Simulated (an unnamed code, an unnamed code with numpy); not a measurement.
# ZnS (Wurtzite-2H): photoexcited carriers and the lattice, part 2 of 2

What does a dense electron–hole plasma do to the lattice of ZnS (Wurtzite-2H)? The cell was relaxed beforehand at this level; its volume lies 5.2 % under that of the starting entry.

unnamed code; DFT LDA, scalar-relativistic, plane waves, PAW.

So far. Step 3 (Ground state, excited electrons 0 e/cell): At this level the gap is 2.19 eV on the k-mesh of the self-consistent run, which can miss the band edges. The relaxed cell has a = 3.738, c = 6.143 Å (conventional setting).

The database entry behind the starting cell differs from later determinations by our own check (about 0.4 % short), so it need not match the best structure at ambient conditions.

## Step 7: Self-consistent run, excited carriers

File input.yaml:

```yaml
crystal:
  lattice:
    - [3.7382397282, 0.0, 0.0]
    - [-1.8691198641, 3.23741057, 0.0]
    - [0.0, 0.0, 6.1429778178]
  atoms:
    - { symbol: Zn, position: [0.3333333333, 0.6666666667, 0.0055909577] }
    - { symbol: Zn, position: [0.6666666667, 0.3333333333, 0.5055909577] }
    - { symbol: S, position: [0.3333333333, 0.6666666667, 0.3794090423] }
    - { symbol: S, position: [0.6666666667, 0.3333333333, 0.8794090423] }
kpoints:
  mp_grid: { grid: [12, 12, 6] }
hamiltonian:
  xc: lda
scf:
  occupations: { method: fermi_dirac, width: 0.026, conduction_electrons: 0.16 }
  n_extra_bands: 10
output:
  forces: true
  stress: true
  eigenvalues: true
  populations: true
```

Started as:

```sh
$ dft run input.yaml --threads 4 --pin off --max-ram 8192MiB --backend cpu --events-out ev --progress --plain --runs-dir out
```

Numbers of over 12 decimals in the logs are rounded to 6 here.

Log:

```text
[...]
Crystal: 4 atoms, lattice volume = 74.344 Å³
Basis set: ecut = 420 eV, 1449 PW (Γ)
Bands: 29, of which v1, the nominal top of the filled ones, is band 18 counted from 1 (17 counted from 0)
Symmetry: 12 space group operations
[...]
k-points: 76 of 864 (time reversal used)
[...]
k-point 2: bands = [... 14 lower, 5.5162, 5.5162, 6.0054, 6.0054, 9.5700, 9.7164, 12.3796, 12.5942, ... 7 higher]
  k-point 75: bands = [... 14 lower, 2.9094, 2.9094, 4.7766, 4.7766, 10.6727, 10.6727, 12.3931, 12.3931, ... 7 higher]
--- Löwdin populations: 4 sites ---
  site symbol       q [e]
     0     Zn     10.7451
     1     Zn     10.7451
     2      S      7.0226
     3      S      7.0226
  spilling = 0.012906 (of n_electrons = 36.000000)
[key lines of the parts left out:]
SCF converged after 9 iterations
Free energy (F): -8234.335682 eV
Fermi energy:    7.799889 (holes 5.959405, electrons 9.640373) eV
P = ⅓ Tr σ = 0.8104 GPa (8.104 kbar)
```

It took 4.2 s on 4 threads of Arm Neoverse V2, shared host; peak memory 0.4 GiB; 16 s of CPU time.

## Step 8: Phonons, excited electrons 0.16 e/cell

Changes to input.yaml since step 7:

```diff
@@ -18,5 +18,5 @@
 output:
-  forces: true
-  stress: true
   eigenvalues: true
-  populations: true
+phonons:
+  method: fd
+  supercell: [1, 1, 1]
```

Log:

```text
[...]
Crystal: 4 atoms, lattice volume = 74.344 Å³
Basis set: ecut = 420 eV, 1449 PW (Γ)
Bands: 29, of which v1, the nominal top of the filled ones, is band 18 counted from 1 (17 counted from 0)
Symmetry: 12 space group operations
k-points: 76 of 864 (time reversal used)
[...]
k-point 2: bands = [... 14 lower, 5.5162, 5.5162, 6.0054, 6.0054, 9.5700, 9.7164, 12.3796, 12.5942, ... 7 higher]
  k-point 75: bands = [... 14 lower, 2.9094, 2.9094, 4.7766, 4.7766, 10.6727, 10.6727, 12.3931, 12.3931, ... 7 higher]
[...]
ASR residual: 5.525e-4 → 0.000e0 eV/Å²; symmetrization residual: 1.787e-4 eV/Å²
  largest component of a force at the reference: 3.5e-2 eV/Å
  ASR residual per site (eV/Å²): 4.56e-4 4.56e-4 5.52e-4 5.52e-4
[...]
[key lines of the parts left out:]
SCF converged after 11 iterations
Free energy (F): -8234.335682 eV
Fermi energy:    7.799884 (holes 5.959401, electrons 9.640366) eV
```

It took 33 s on 4 threads; peak memory 0.7 GiB.

## Step 9: Self-consistent run, excited carriers

input.yaml, the sections that differ from step 8:

```yaml
scf:
  occupations: { method: fermi_dirac, width: 0.026, conduction_electrons: 0.4 }
  n_extra_bands: 10
output:
  forces: true
  stress: true
  eigenvalues: true
  populations: true
# crystal, kpoints, hamiltonian: as in step 8
# phonons: removed
```

Log:

```text
[...]
Crystal: 4 atoms, lattice volume = 74.344 Å³
Basis set: ecut = 420 eV, 1449 PW (Γ)
Bands: 29, of which v1, the nominal top of the filled ones, is band 18 counted from 1 (17 counted from 0)
Symmetry: 12 space group operations
[...]
k-points: 76 of 864 (time reversal used)
[...]
k-point 2: bands = [... 14 lower, 5.4337, 5.4337, 5.9182, 5.9182, 9.5358, 9.6688, 12.3429, 12.5661, ... 7 higher]
  k-point 75: bands = [... 14 lower, 2.8534, 2.8534, 4.7022, 4.7022, 10.6414, 10.6414, 12.3596, 12.3596, ... 7 higher]
--- Löwdin populations: 4 sites ---
  site symbol       q [e]
     0     Zn     10.7696
     1     Zn     10.7696
     2      S      6.9555
     3      S      6.9555
  spilling = 0.015275 (of n_electrons = 36.000000)
[key lines of the parts left out:]
SCF converged after 9 iterations
Free energy (F): -8233.395589 eV
Fermi energy:    7.697674 (holes 5.642582, electrons 9.752765) eV
P = ⅓ Tr σ = 1.6102 GPa (16.102 kbar)
```

It took 4.2 s on 4 threads; peak memory 0.4 GiB.

## Step 10: Phonons, excited electrons 0.4 e/cell

Changes to input.yaml since step 9:

```diff
@@ -18,5 +18,5 @@
 output:
-  forces: true
-  stress: true
   eigenvalues: true
-  populations: true
+phonons:
+  method: fd
+  supercell: [1, 1, 1]
```

Log:

```text
[...]
Crystal: 4 atoms, lattice volume = 74.344 Å³
Basis set: ecut = 420 eV, 1449 PW (Γ)
Bands: 29, of which v1, the nominal top of the filled ones, is band 18 counted from 1 (17 counted from 0)
Symmetry: 12 space group operations
k-points: 76 of 864 (time reversal used)
[...]
k-point 2: bands = [... 14 lower, 5.4337, 5.4337, 5.9182, 5.9182, 9.5358, 9.6688, 12.3430, 12.5661, ... 7 higher]
  k-point 75: bands = [... 14 lower, 2.8534, 2.8534, 4.7022, 4.7022, 10.6414, 10.6414, 12.3596, 12.3596, ... 7 higher]
[...]
ASR residual: 7.142e-4 → 0.000e0 eV/Å²; symmetrization residual: 2.194e-4 eV/Å²
  largest component of a force at the reference: 5.4e-2 eV/Å
  ASR residual per site (eV/Å²): 2.65e-4 2.65e-4 7.14e-4 7.14e-4
[...]
[key lines of the parts left out:]
SCF converged after 11 iterations
Free energy (F): -8233.395589 eV
Fermi energy:    7.697664 (holes 5.642572, electrons 9.752757) eV
```

It took 34 s on 4 threads; peak memory 0.69 GiB; 2.2 min of CPU time.

## Step 11: The series

This step: DFT LDA, scalar-relativistic, plane waves, PAW (unnamed code with numpy post-processing).

At the cell of the ground state; adiabatic phonons, no LO-TO term. Series, by row:

| x electrons a cell held in the conduction bands (e/cell) | carriers (cm^-3) | pressure change (GPa) | gap between the band sets (eV) | Fermi level - valence top (eV) | largest force component (eV/Å) | highest Γ mode (cm⁻¹) | lowest optical Γ mode (cm⁻¹) | lowest mode off Γ (cm⁻¹) |
| --- | --- | --- | --- | --- | --- | --- | --- | --- |
| 0 | 0 | 0 | 2.192 | - | 2.00e-4 | 348.9 | 70.6 | - |
| 0.04 | 5.38e20 | 0.366 | 2.199 | - | 0.0066 | 345.8 | 69.8 | - |
| 0.16 | 2.15e21 | 0.812 | 2.224 | - | 0.0353 | 327.5 | 64.8 | - |
| 0.4 | 5.38e21 | 1.612 | 2.271 | - | 0.0536 | 295.5 | 59.7 | - |

Table of frequency by x electrons a cell held in the conduction bands:

| x electrons a cell held in the conduction bands (e/cell) | highest Γ mode (cm⁻¹) | lowest optical Γ mode (cm⁻¹) |
| --- | --- | --- |
| 0.000 | 349 | 70.6 |
| 0.040 | 346 | 69.8 |
| 0.160 | 328 | 64.8 |
| 0.400 | 296 | 59.7 |

## Step 12: What came out

```
x electrons a cell held in the conduction bands (e/cell), first and last : 0 and 0.4
carriers (cm^-3), first and last                                         : 0 and 5.38e21
pressure change (GPa), first and last                                    : 0 and 1.612
gap between the band sets (eV), first and last                           : 2.192 and 2.271
largest force component (eV/Å), first and last                           : 2.00e-4 and 0.0536
highest Γ mode (cm⁻¹), first and last                                    : 348.9 and 295.5
lowest optical Γ mode (cm⁻¹), first and last                             : 70.6 and 59.7
```

In words: With 0.4 excited electrons a cell the highest zone-centre frequency falls by 15.3 %. The highest zone-centre frequency goes from 349 to 296 cm⁻¹ at the last point. At the last point the carriers raise the mean pressure on the clamped cell by 1.6 GPa. Frequencies are ranked by size, not followed by pattern, so where modes cross a single mode can soften far more than these figures show. In the members of the series only the zone centre was solved for the phonons. The ions stay at their ground-state places. The gap column is the Kohn–Sham value and leaves out the change in screened exchange among the carriers. Electrons and holes keep separate Fermi levels, as after a light pulse and before recombination.

[Launcher and loader lines and one remark on files are left out of these logs.]

[Logs are printed without paths, hosts, clocks, repeated set-up lines and the standing remarks that a program may print on its own settings, such as how far it seeks lower states.]

[Hosts, paths, dates, database ids (printed as entryN), source tags and the programs' standing remarks are cut or masked in the printed files.]
